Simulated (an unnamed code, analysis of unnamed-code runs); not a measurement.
# Cu_Nb in NbPO5 (P4/nmm), charge −2

How does the lattice of NbPO5 (P4/nmm) respond to Cu_Nb at charge −2, and which states lie at the filling edge? The model is a cell of 56 host atoms with 1 Nb taken out and 1 Cu put in.

Main program and level: unnamed code; plane-wave PAW DFT, PBEsol; relaxation and single points of a defect supercell at fixed charge in a uniform background.

In doubt: warnings of the run leave room for a lower electronic state, so energies may not be the lowest and differences between runs may mislead.

## Step 1: Set-up

The cell holds 56 atoms: 7 Nb, 1 Cu, 8 P and 40 O. Cell: a = 9.119 Å, b = 9.119 Å, c = 8.146 Å, α = 90.0°, β = 90.0°, γ = 90.0°. It derives from NbPO5 (space group P4/nmm). Nearest the centre at fractional (0.250, 0.250, 0.389): Cu3 at 0.00 Å, O41 at 1.77 Å, O19 at 1.98 Å, O17 at 1.98 Å, O11 at 1.98 Å, O9 at 1.98 Å, O13 at 2.30 Å, P7 at 3.42 Å. The cell carries charge −2.

Known beforehand: the electronic dielectric constant, (4.22, 4.22, 4.06), and the static one, (14.19, 14.19, 7.81), from a response run on this crystal (DFPT, PBEsol) at that run's own cell.

The cell's shortest repeat is 8.1 Å.

## Step 2: Relaxing the atoms, PBEsol

Random displacements of about 0.03 Å break the site symmetry at the start, so that the relaxation can reach a distorted minimum if there is one. Forces are taken at the zone centre alone. The cell holds 2 electrons more than the neutral one, with a uniform background that keeps it neutral on the whole.

qm2.relax_smeared/input.yaml reads:

```yaml
crystal:
  lattice:
    - [6.44834444, 6.44834444, 0.0]
    - [-6.44834444, 6.44834444, 0.0]
    - [0.0, 0.0, 8.14607825]
  atoms:
    - { symbol: Nb, position: [0.25, 0.75, 0.11070694] }
    - { symbol: Nb, position: [0.75, 0.25, 0.11070694] }
    - { symbol: Cu, position: [0.25, 0.25, 0.38929306] }
    - { symbol: Nb, position: [0.75, 0.75, 0.38929306] }
    - { symbol: P, position: [0.0, 0.0, 0.25] }
    - { symbol: P, position: [0.5, 0.5, 0.25] }
    - { symbol: P, position: [0.0, 0.5, 0.25] }
    - { symbol: P, position: [0.5, 0.0, 0.25] }
    - { symbol: O, position: [0.40245816, 0.40245816, 0.35815232] }
    - { symbol: O, position: [0.90245816, 0.90245816, 0.35815232] }
    - { symbol: O, position: [0.09754184, 0.09754184, 0.35815232] }
    - { symbol: O, position: [0.59754184, 0.59754184, 0.35815232] }
    - { symbol: O, position: [0.25, 0.25, 0.10644941] }
    - { symbol: O, position: [0.75, 0.75, 0.10644941] }
    - { symbol: O, position: [0.25, 0.75, 0.39355059] }
    - { symbol: O, position: [0.75, 0.25, 0.39355059] }
    - { symbol: O, position: [0.09754184, 0.40245816, 0.35815232] }
    - { symbol: O, position: [0.59754184, 0.90245816, 0.35815232] }
    - { symbol: O, position: [0.40245816, 0.09754184, 0.35815232] }
    - { symbol: O, position: [0.90245816, 0.59754184, 0.35815232] }
    - { symbol: O, position: [0.09754184, 0.90245816, 0.14184768] }
    - { symbol: O, position: [0.59754184, 0.40245816, 0.14184768] }
    - { symbol: O, position: [0.40245816, 0.90245816, 0.14184768] }
    - { symbol: O, position: [0.90245816, 0.40245816, 0.14184768] }
    - { symbol: O, position: [0.09754184, 0.59754184, 0.14184768] }
    - { symbol: O, position: [0.59754184, 0.09754184, 0.14184768] }
    - { symbol: O, position: [0.40245816, 0.59754184, 0.14184768] }
    - { symbol: O, position: [0.90245816, 0.09754184, 0.14184768] }
    - { symbol: Nb, position: [0.25, 0.75, 0.61070694] }
    - { symbol: Nb, position: [0.75, 0.25, 0.61070694] }
    - { symbol: Nb, position: [0.25, 0.25, 0.88929306] }
    - { symbol: Nb, position: [0.75, 0.75, 0.88929306] }
    - { symbol: P, position: [0.0, 0.0, 0.75] }
    - { symbol: P, position: [0.5, 0.5, 0.75] }
    - { symbol: P, position: [0.0, 0.5, 0.75] }
    - { symbol: P, position: [0.5, 0.0, 0.75] }
    - { symbol: O, position: [0.40245816, 0.40245816, 0.85815232] }
    - { symbol: O, position: [0.90245816, 0.90245816, 0.85815232] }
    - { symbol: O, position: [0.09754184, 0.09754184, 0.85815232] }
    - { symbol: O, position: [0.59754184, 0.59754184, 0.85815232] }
    - { symbol: O, position: [0.25, 0.25, 0.60644941] }
    - { symbol: O, position: [0.75, 0.75, 0.60644941] }
    - { symbol: O, position: [0.25, 0.75, 0.89355059] }
    - { symbol: O, position: [0.75, 0.25, 0.89355059] }
    - { symbol: O, position: [0.09754184, 0.40245816, 0.85815232] }
    - { symbol: O, position: [0.59754184, 0.90245816, 0.85815232] }
    - { symbol: O, position: [0.40245816, 0.09754184, 0.85815232] }
    - { symbol: O, position: [0.90245816, 0.59754184, 0.85815232] }
    - { symbol: O, position: [0.09754184, 0.90245816, 0.64184768] }
    - { symbol: O, position: [0.59754184, 0.40245816, 0.64184768] }
    - { symbol: O, position: [0.40245816, 0.90245816, 0.64184768] }
    - { symbol: O, position: [0.90245816, 0.40245816, 0.64184768] }
    - { symbol: O, position: [0.09754184, 0.59754184, 0.64184768] }
    - { symbol: O, position: [0.59754184, 0.09754184, 0.64184768] }
    - { symbol: O, position: [0.40245816, 0.59754184, 0.64184768] }
    - { symbol: O, position: [0.90245816, 0.09754184, 0.64184768] }
  host:
    repeats: [1, 1, 2]
    atoms:
      - { symbol: Nb, position: [0.25, 0.75, 0.22141388] }
      - { symbol: Nb, position: [0.75, 0.25, 0.22141388] }
      # ... 26 more atoms of the perfect host
total_charge: -2
basis:
  ecutwfc: 420
  xc_grid: 2
hamiltonian:
  xc: pbesol
kpoints:
  mp_grid: { grid: [1, 1, 1] }
scf:
  occupations: { method: fermi_dirac, width: 0.01 }
  max_iter: 100
output:
  forces: true
  charged_corrections:
    epsilon: [4.22, 4.22, 4.06]
    static_epsilon: [14.19, 14.19, 7.81]
    defect_position: [0.25, 0.25, 0.389293]
relax:
  f_tol: 0.01
  max_steps: 80
  random_displacement: { amplitude: 0.03, seed: 7 }
checkpoint:
  write: "../qm2.relax_smeared.run"
  compress: false
  write_wavefunctions: true
  write_every: 100000
```

Run with:

```console
dft run input.yaml --threads 4 --pin off --max-ram 7536MiB --backend cpu --events-out ev --progress --plain --runs-dir out
```

Numbers of over 12 decimals in the logs are rounded to 6 here.

The program printed:

```text
[... repeated set-up lines and file paths are left out, and long positions are rounded to six places ...]
Engine: dft, x86_64-unknown-linux-gnu
Pseudopotentials: kind: paw
Pseudopotential: Nb, paw, valence charge 13, recommended cutoff 420 eV (normal), Nb.paw
Pseudopotential: Cu, paw, valence charge 19, recommended cutoff 420 eV (normal), Cu.paw
Pseudopotential: P, paw, valence charge 5, recommended cutoff 420 eV (normal), P.paw
Pseudopotential: O, paw, valence charge 6, recommended cutoff 420 eV (normal), O.paw
Functional definition: PBEsol
  exchange = pbesol_x
  correlation = pbesol_c
Crystal: 56 atoms, lattice volume = 677.447 Å³
Basis set: ecut = 420 eV, 13311 PW (Γ), exchange–correlation on 128×128×120 points (8 copies of the dense FFT grid, shifted against one another)
Bands: 252, of which v1, the nominal top of the filled ones, is band 196 counted from 1 (195 counted from 0)
Symmetry: 1 space group operations
k-points: 1
Non-local potential: Nb, projectors of the file, l = 0: 3, l = 1: 2, l = 2: 2, l = 3: 1
Non-local potential: Cu, projectors of the file, l = 0: 3, l = 1: 2, l = 2: 3, l = 3: 1
Non-local potential: P, projectors of the file, l = 0: 2, l = 1: 2, l = 2: 2
Non-local potential: O, projectors of the file, l = 0: 2, l = 1: 2, l = 2: 1
PAW form: soft (Blöchl's): semilocal exchange-correlation on the pseudo side does not see the compensation charge
PAW frozen core: Nb, regenerated for the run's functional, and the local potential with it (the file was generated under x = pbe(κ = 0.804, μ = 0.219515), c = pbe(β = 0.066725))
PAW frozen core: Cu, regenerated for the run's functional, and the local potential with it (the file was generated under x = pbe(κ = 0.804, μ = 0.219515), c = pbe(β = 0.066725))
PAW frozen core: P, regenerated for the run's functional, and the local potential with it (the file was generated under x = pbe(κ = 0.804, μ = 0.219515), c = pbe(β = 0.066725))
PAW frozen core: O, regenerated for the run's functional, and the local potential with it (the file was generated under x = pbe(κ = 0.804, μ = 0.219515), c = pbe(β = 0.066725))
PAW one-centre angular grid: Nb, 590 points (default); XC on 64 Gauss nodes
PAW one-centre angular grid: Cu, 590 points (default); XC on 64 Gauss nodes
PAW one-centre angular grid: P, 110 points (default); XC on 64 Gauss nodes
PAW one-centre angular grid: O, 110 points (default); XC on 64 Gauss nodes
Initial density: superposition of atomic densities (neutral atoms scaled as one to the charged cell's electrons: chi_scale 0, normalization atom), corrected by the library's trained network
Initial wavefunctions: pseudopotential atomic-orbital guess
Functional: x = pbesol(κ = 0.804, μ = 0.123457), c = pbesol(β = 0.046)
SCF iter   1: F=—  HF=-66423.565217 eV  |F-HF|=—  |Δ(HF+E_count)|=         —  Δρ=4.67e-2  dr2=1.14e1  ethr=1.77e-3  ⟨swp⟩=6.0  Hψ=1146  notcnv=0  defer=24
preconditioner: auto → Resta (q_TF=auto, 2.491 Å⁻¹)  ε∞=4.7  [insulator: Δε(μ)=0.281 eV  Ē_g=13.354 eV  σ=0.010 eV  W_gap=1.00  n_scr=178 (ndim 8)  ℏωp=25.8 eV  f_vac=0.082  D(μ)=0.00/eV (n_scr^D=0)  ε∞_Penn≈4.7]
SCF iter   2: F=—  HF=-66428.760430 eV  |F-HF|=—  |Δ(HF+E_count)|=    5.20e0  Δρ=7.80e-2  dr2=3.85e1  ethr=1.77e-3  ⟨swp⟩=4.0  Hψ=587  notcnv=0  defer=46  recentre
SCF iter   3: F=—  HF=-66422.467544 eV  |F-HF|=—  |Δ(HF+E_count)|=    6.29e0  Δρ=2.51e-2  dr2=2.19e0  ethr=1.77e-3  ⟨swp⟩=3.0  Hψ=503  notcnv=0  defer=44
SCF iter   4: F=—  HF=-66422.501202 eV  |F-HF|=—  |Δ(HF+E_count)|=   3.37e-2  Δρ=4.59e-2  dr2=1.21e1  ethr=5.58e-4  ⟨swp⟩=2.0  Hψ=334  notcnv=0  defer=46  recentre
SCF iter   5: F=—  HF=-66422.227395 eV  |F-HF|=—  |Δ(HF+E_count)|=   2.74e-1  Δρ=2.08e-2  dr2=9.44e-1  ethr=5.58e-4  ⟨swp⟩=2.0  Hψ=333  notcnv=0  defer=46
SCF iter   6: F=—  HF=-66422.282810 eV  |F-HF|=—  |Δ(HF+E_count)|=   5.54e-2  Δρ=2.80e-2  dr2=4.39e0  ethr=2.41e-4  ⟨swp⟩=2.0  Hψ=299  notcnv=0  defer=46  recentre
SCF iter   7: F=—  HF=-66422.090498 eV  |F-HF|=—  |Δ(HF+E_count)|=   1.92e-1  Δρ=1.86e-2  dr2=1.53e0  ethr=2.41e-4  ⟨swp⟩=2.0  Hψ=210  notcnv=0  defer=46
SCF iter   8: F=—  HF=-66422.239753 eV  |F-HF|=—  |Δ(HF+E_count)|=   1.49e-1  Δρ=4.30e-2  dr2=9.87e0  ethr=2.41e-4  ⟨swp⟩=2.0  Hψ=293  notcnv=0  defer=46  recentre
SCF iter   9: F=—  HF=-66422.041444 eV  |F-HF|=—  |Δ(HF+E_count)|=   1.98e-1  Δρ=1.10e-2  dr2=2.56e-1  ethr=2.41e-4  ⟨swp⟩=2.0  Hψ=210  notcnv=0  defer=46
SCF iter  10: F=—  HF=-66422.039837 eV  |F-HF|=—  |Δ(HF+E_count)|=   1.61e-3  Δρ=1.54e-2  dr2=1.55e0  ethr=6.53e-5  ⟨swp⟩=2.0  Hψ=214  notcnv=0  defer=46  recentre
SCF iter  11: F=—  HF=-66422.032722 eV  |F-HF|=—  |Δ(HF+E_count)|=   7.12e-3  Δρ=1.78e-2  dr2=2.35e0  ethr=6.53e-5  ⟨swp⟩=2.0  Hψ=210  notcnv=0  defer=46
SCF iter  12: F=—  HF=-66422.020821 eV  |F-HF|=—  |Δ(HF+E_count)|=   1.19e-2  Δρ=8.02e-3  dr2=1.49e-1  ethr=6.53e-5  ⟨swp⟩=1.0  Hψ=290  notcnv=0  defer=46
SCF iter  13: F=—  HF=-66422.014686 eV  |F-HF|=—  |Δ(HF+E_count)|=   6.14e-3  Δρ=6.67e-3  dr2=2.09e-1  ethr=3.80e-5  ⟨swp⟩=2.0  Hψ=227  notcnv=0  defer=46
SCF iter  14: F=—  HF=-66422.017209 eV  |F-HF|=—  |Δ(HF+E_count)|=   2.52e-3  Δρ=1.08e-2  dr2=7.92e-1  ethr=3.80e-5  ⟨swp⟩=1.0  Hψ=206  notcnv=0  defer=46  recentre
SCF iter  15: F=—  HF=-66422.009121 eV  |F-HF|=—  |Δ(HF+E_count)|=   8.09e-3  Δρ=3.10e-3  dr2=6.09e-2  ethr=3.80e-5  ⟨swp⟩=1.0  Hψ=206  notcnv=0  defer=46
SCF iter  16: F=—  HF=-66422.014636 eV  |F-HF|=—  |Δ(HF+E_count)|=   5.52e-3  Δρ=1.36e-2  dr2=9.38e-1  ethr=1.55e-5  ⟨swp⟩=2.0  Hψ=250  notcnv=0  defer=46  recentre
SCF iter  17: F=—  HF=-66422.009041 eV  |F-HF|=—  |Δ(HF+E_count)|=   5.59e-3  Δρ=3.57e-3  dr2=8.55e-2  ethr=1.55e-5  ⟨swp⟩=2.0  Hψ=208  notcnv=0  defer=46
SCF iter  18: F=—  HF=-66422.008774 eV  |F-HF|=—  |Δ(HF+E_count)|=   2.67e-4  Δρ=2.87e-3  dr2=5.12e-2  ethr=1.55e-5  ⟨swp⟩=1.0  Hψ=206  notcnv=0  defer=46
SCF iter  19: F=—  HF=-66422.008313 eV  |F-HF|=—  |Δ(HF+E_count)|=   4.61e-4  Δρ=1.36e-3  dr2=8.07e-3  ethr=1.31e-5  ⟨swp⟩=1.0  Hψ=206  notcnv=0  defer=46
SCF iter  20: F=—  HF=-66422.008159 eV  |F-HF|=—  |Δ(HF+E_count)|=   1.54e-4  Δρ=1.29e-3  dr2=7.85e-3  ethr=2.06e-6  ⟨swp⟩=2.0  Hψ=245  notcnv=0  defer=46
SCF iter  21: F=—  HF=-66422.008075 eV  |F-HF|=—  |Δ(HF+E_count)|=   8.41e-5  Δρ=8.10e-4  dr2=4.42e-3  ethr=2.00e-6  ⟨swp⟩=1.0  Hψ=206  notcnv=0  defer=46
SCF iter  22: F=—  HF=-66422.007889 eV  |F-HF|=—  |Δ(HF+E_count)|=   1.85e-4  Δρ=6.71e-4  dr2=3.88e-3  ethr=1.13e-6  ⟨swp⟩=2.0  Hψ=207  notcnv=0  defer=46
SCF iter  23: F=—  HF=-66422.007905 eV  |F-HF|=—  |Δ(HF+E_count)|=   1.52e-5  Δρ=1.13e-3  dr2=1.05e-2  ethr=9.90e-7  ⟨swp⟩=2.0  Hψ=207  notcnv=0  defer=46  recentre
[...]
relax step  11: F+E_penalty+E_count = -66424.39653549 eV  Δ(F+E_penalty+E_count) = -1.541e-2 eV  max|allowed force component| = 8.894e-2 eV/Å  Δτ_max = 0.0584 Å  (18 SCF iters, accepted)
relax step  12: F+E_penalty+E_count = -66424.39748239 eV  Δ(F+E_penalty+E_count) = -9.469e-4 eV  max|allowed force component| = 3.240e-2 eV/Å  Δτ_max = 0.0110 Å  (13 SCF iters, dr2 threshold 4.94e-7 eV, accepted)
relax step  13: F+E_penalty+E_count = -66424.39808330 eV  Δ(F+E_penalty+E_count) = -6.009e-4 eV  max|allowed force component| = 2.180e-2 eV/Å  Δτ_max = 0.0208 Å  (51 SCF iters, accepted)
SCF iter   1: F=—  HF=-66424.396864 eV  |F-HF|=—  |Δ(HF+E_count)|=         —  Δρ=2.63e-4  dr2=2.79e-4  ethr=4.16e-7  ⟨swp⟩=4.0  Hψ=602  notcnv=0  defer=48
SCF iter   2: F=—  HF=-66424.397511 eV  |F-HF|=—  |Δ(HF+E_count)|=   6.47e-4  Δρ=2.93e-3  dr2=4.18e-2  ethr=7.12e-8  ⟨swp⟩=2.0  Hψ=493  notcnv=0  defer=48  recentre
[...]
SCF iter  23: F=—  HF=-66424.398180 eV  |F-HF|=—  |Δ(HF+E_count)|=   4.77e-9  Δρ=1.94e-5  dr2=1.95e-6  ethr=1.95e-10  ⟨swp⟩=1.0  Hψ=204  notcnv=0  defer=48  recentre
[...]
SCF iter  25: F=—  HF=-66424.398180 eV  |F-HF|=—  |Δ(HF+E_count)|=   7.03e-9  Δρ=1.20e-5  dr2=7.91e-7  ethr=1.95e-10  ⟨swp⟩=1.0  Hψ=204  notcnv=0  defer=48
SCF iter  26: F=—  HF=-66424.398180 eV  |F-HF|=—  |Δ(HF+E_count)|=   4.51e-9  Δρ=1.06e-5  dr2=6.28e-7  ethr=1.95e-10  ⟨swp⟩=1.0  Hψ=204  notcnv=0  defer=48
SCF iter  27: F=—  HF=-66424.398180 eV  |F-HF|=—  |Δ(HF+E_count)|=   3.27e-9  Δρ=9.33e-6  dr2=4.94e-7  ethr=1.60e-10  ⟨swp⟩=1.0  Hψ=204  notcnv=0  defer=48
SCF iter  28: F=—  HF=-66424.398180 eV  |F-HF|=—  |Δ(HF+E_count)|=   3.10e-9  Δρ=8.90e-6  dr2=4.55e-7  ethr=1.26e-10  ⟨swp⟩=2.0  Hψ=231  notcnv=0  defer=48
SCF iter  29: F=—  HF=-66424.398180 eV  |F-HF|=—  |Δ(HF+E_count)|=   6.14e-9  Δρ=7.43e-6  dr2=3.30e-7  ethr=1.16e-10  ⟨swp⟩=2.0  Hψ=246  notcnv=0  defer=48
SCF iter  30: F=—  HF=-66424.398180 eV  |F-HF|=—  |Δ(HF+E_count)|=  9.46e-10  Δρ=7.45e-6  dr2=3.28e-7  ethr=8.43e-11  ⟨swp⟩=2.0  Hψ=205  notcnv=0  defer=48
SCF iter  31: F=—  HF=-66424.398180 eV  |F-HF|=—  |Δ(HF+E_count)|=  3.64e-10  Δρ=5.94e-6  dr2=2.32e-7  ethr=8.36e-11  ⟨swp⟩=1.0  Hψ=204  notcnv=0  defer=48
SCF iter  32: F=—  HF=-66424.398180 eV  |F-HF|=—  |Δ(HF+E_count)|=  1.46e-11  Δρ=8.93e-6  dr2=3.91e-7  ethr=5.91e-11  ⟨swp⟩=1.0  Hψ=204  notcnv=0  defer=48
SCF iter  33: F=—  HF=-66424.398180 eV  |F-HF|=—  |Δ(HF+E_count)|=   6.04e-9  Δρ=8.61e-6  dr2=3.87e-7  ethr=5.91e-11  ⟨swp⟩=1.0  Hψ=204  notcnv=0  defer=48
SCF iter  34: F=—  HF=-66424.398180 eV  |F-HF|=—  |Δ(HF+E_count)|=   6.32e-9  Δρ=4.85e-6  dr2=1.61e-7  ethr=5.91e-11  ⟨swp⟩=1.0  Hψ=204  notcnv=0  defer=48
SCF iter  35: F=—  HF=-66424.398180 eV  |F-HF|=—  |Δ(HF+E_count)|=   1.62e-9  Δρ=5.22e-6  dr2=1.72e-7  ethr=4.12e-11  ⟨swp⟩=2.0  Hψ=205  notcnv=0  defer=48
SCF iter  36: F=—  HF=-66424.398180 eV  |F-HF|=—  |Δ(HF+E_count)|=   1.73e-9  Δρ=3.76e-6  dr2=1.21e-7  ethr=4.12e-11  ⟨swp⟩=2.0  Hψ=244  notcnv=0  defer=48
SCF iter  37: F=—  HF=-66424.398180 eV  |F-HF|=—  |Δ(HF+E_count)|=   1.28e-9  Δρ=3.66e-6  dr2=1.12e-7  ethr=2.55e-11  ⟨swp⟩=4.0  Hψ=577  notcnv=0
SCF iter  38: F=-66424.398179 eV  HF=-66424.398180 eV  |F-HF|=9.11e-8  |Δ(HF+E_count)|=   3.14e-9  Δρ=3.65e-6  dr2=9.71e-8  ethr=2.55e-11  ⟨swp⟩=2.0  Hψ=628  notcnv=0
SCF 14 converged in 38 iterations: F = -66424.398179 eV  dr2 = 9.71e-8
relax step  14: F+E_penalty+E_count = -66424.39817950 eV  Δ(F+E_penalty+E_count) = -9.620e-5 eV  max|allowed force component| = 8.751e-3 eV/Å  Δτ_max = 0.0053 Å  (38 SCF iters, accepted)
NSCF: frozen V_eff on 1 k-points
the band table was solved once a step of the walk had ended and its energy, with any forces and stress, was formed, with the checks that follow a solve (1108 applications of the Hamiltonian). They found nothing against the state; [...]
SCF converged after 38 iterations
Free energy (F): -66424.398179 eV
Harris-Foulkes:  -66424.398180 eV  (|F-HF|=9.11e-8)
Internal energy: -66424.370467 eV  (E = F + TS)
E sigma→0 (E₀):  -66424.384323 eV
Entropy (-TS):   -0.027712 eV (-0.495 meV/atom)
Fermi energy:    6.283733 eV
--- Per-component energies (eV) ---
  E_band       = -2804.278087
  E_kinetic    = 10751.756041
  E_local      = -30974.375366  (includes V_loc(G=0)·N_el)
  E_nonlocal   = 3389.342203
  E_hartree    = 11288.433716
  E_xc         = -4733.373322
  E_vxc        = -5853.319843  (∫ρ·V_xc dr)
  E_paw        = -33277.859843  (= ΣΔE_a)
  E_vpaw       = -2694.671805  (= ΣTr[D̂ρ^β])
  E_aug_tail   = 0.099568  (compensation charges beyond the density's cutoff)
  E_ewald      = -22871.700914
  E_core_change = 3.307450  (= ΣΔE_core)
  E_smearing   = -0.027712  (= −TS)
  E_closure    = 0.000000  (closes the sum)
  E_deformation_potential = -27.949242  (in the stress; not in F)
  Σ components = -66424.398179   (vs F -66424.398179, Δ=0.00e0)
--- Forces (eV/Å), atoms counted from 1 ---
  atom   1  Nb    -0.00002600     0.00062070    -0.00057695
  atom   2  Nb    -0.00550074     0.00355452    -0.00050232
  atom   3  Cu     0.00032289     0.00249290     0.00328530
  [... 1 atom left out ...]
  atom   5  P     -0.00315385    -0.00179993    -0.00875079
  atom   6  P     -0.00247743     0.00241573     0.00019154
  atom   7  P     -0.00140449     0.00444691    -0.00425905
  [... 1 atom left out ...]
  atom   9  O      0.00068299    -0.00188200    -0.00268818
  [... 1 atom left out ...]
  atom  11  O      0.00028321     0.00100674     0.00261862
  [... 1 atom left out ...]
  atom  13  O     -0.00108046    -0.00028692     0.00262433
  [... 3 atoms left out ...]
  atom  17  O      0.00067251    -0.00076595    -0.00078881
  [... 1 atom left out ...]
  atom  19  O     -0.00255379    -0.00131367     0.00121089
  [... 21 atoms left out ...]
  atom  41  O      0.00114834     0.00001556    -0.00619821
  [... 15 atoms left out ...]
  max |Σ_I F_I| component: 3.61e-5 eV/Å
--- Charged-cell corrections in eV (Makov–Payne, q = -2.000 e, ε = [14.190, 14.190, 7.810]) ---
  F (periodic)     = -66424.398179  (uncorrected; the corrections below are reported, never added to it)
  E_corr1          = +0.790492  (monopole, q²α_M/2ε̄L, of the cell on which ε is isotropic)
  F Makov-Payne    = -66423.607687  (F + E_corr1; no measured alignment; for a localised charge, not one spread in a band: unchecked)
  no potential alignment in this run, which stands beside a crystal: run the host's input off dft write-host-input, and read the two finished runs by dft place-levels (neither reads a slab, a wire or a sheet, whose cell leaves a vacuum)
--- Band table (eV) ---
  k-point 0: bands = ["-105.9399", "-63.4774", "-63.4770", "-63.3688", [... 244 left out ...] "15.6271", "15.7625", "15.7644", "15.9369"]
--- Relaxed structure (14 steps of the walk, 13 accepted, 0 SCFs on fresh bases) ---
  F+E_penalty+E_count = -66424.39817950 eV   max|allowed force component| = 8.751e-3 eV/Å
  atoms:
    - { symbol: Nb, position: [0.249790, 0.749072, 0.109780] }
    - { symbol: Nb, position: [0.749790, 0.249093, 0.109774] }
    - { symbol: Cu, position: [0.249735, 0.248974, 0.323398] }
    [... 1 atom left out ...]
    - { symbol: P, position: [0.003643, 0.002924, 0.253031] }
    - { symbol: P, position: [0.495545, 0.494826, 0.252870] }
    - { symbol: P, position: [0.003905, 0.494926, 0.252905] }
    [... 1 atom left out ...]
    - { symbol: O, position: [0.401080, 0.400200, 0.362391] }
    [... 1 atom left out ...]
    - { symbol: O, position: [0.098407, 0.097911, 0.361719] }
    [... 1 atom left out ...]
    - { symbol: O, position: [0.249850, 0.249233, 0.095350] }
    [... 3 atoms left out ...]
    - { symbol: O, position: [0.098639, 0.400407, 0.362215] }
    [... 1 atom left out ...]
    - { symbol: O, position: [0.400936, 0.097707, 0.361838] }
    [... 21 atoms left out ...]
    - { symbol: O, position: [0.247787, 0.242458, 0.643183] }
    [... 15 atoms left out ...]
```

Run time: 1.8 min. Hardware: 4 threads of Intel Xeon Platinum 8488C (Sapphire Rapids), shared host; peak memory 1.1 GiB.

(Part 1 of 2 ends here.)

[Logs are printed without paths, hosts, clocks, repeated set-up lines and the standing remarks that a program may print on its own settings, such as how far it seeks lower states.]

[Hosts, paths, dates, database ids (printed as entryN), source tags and the programs' standing remarks are cut or masked in the printed files.]

[A defect's name tells the site on which it was built; relaxed atoms can leave that site.]

[For some hosts the program warned that the k-mesh of the response run may be too coarse for force constants and the static dielectric constant; such warnings are not shown here.]
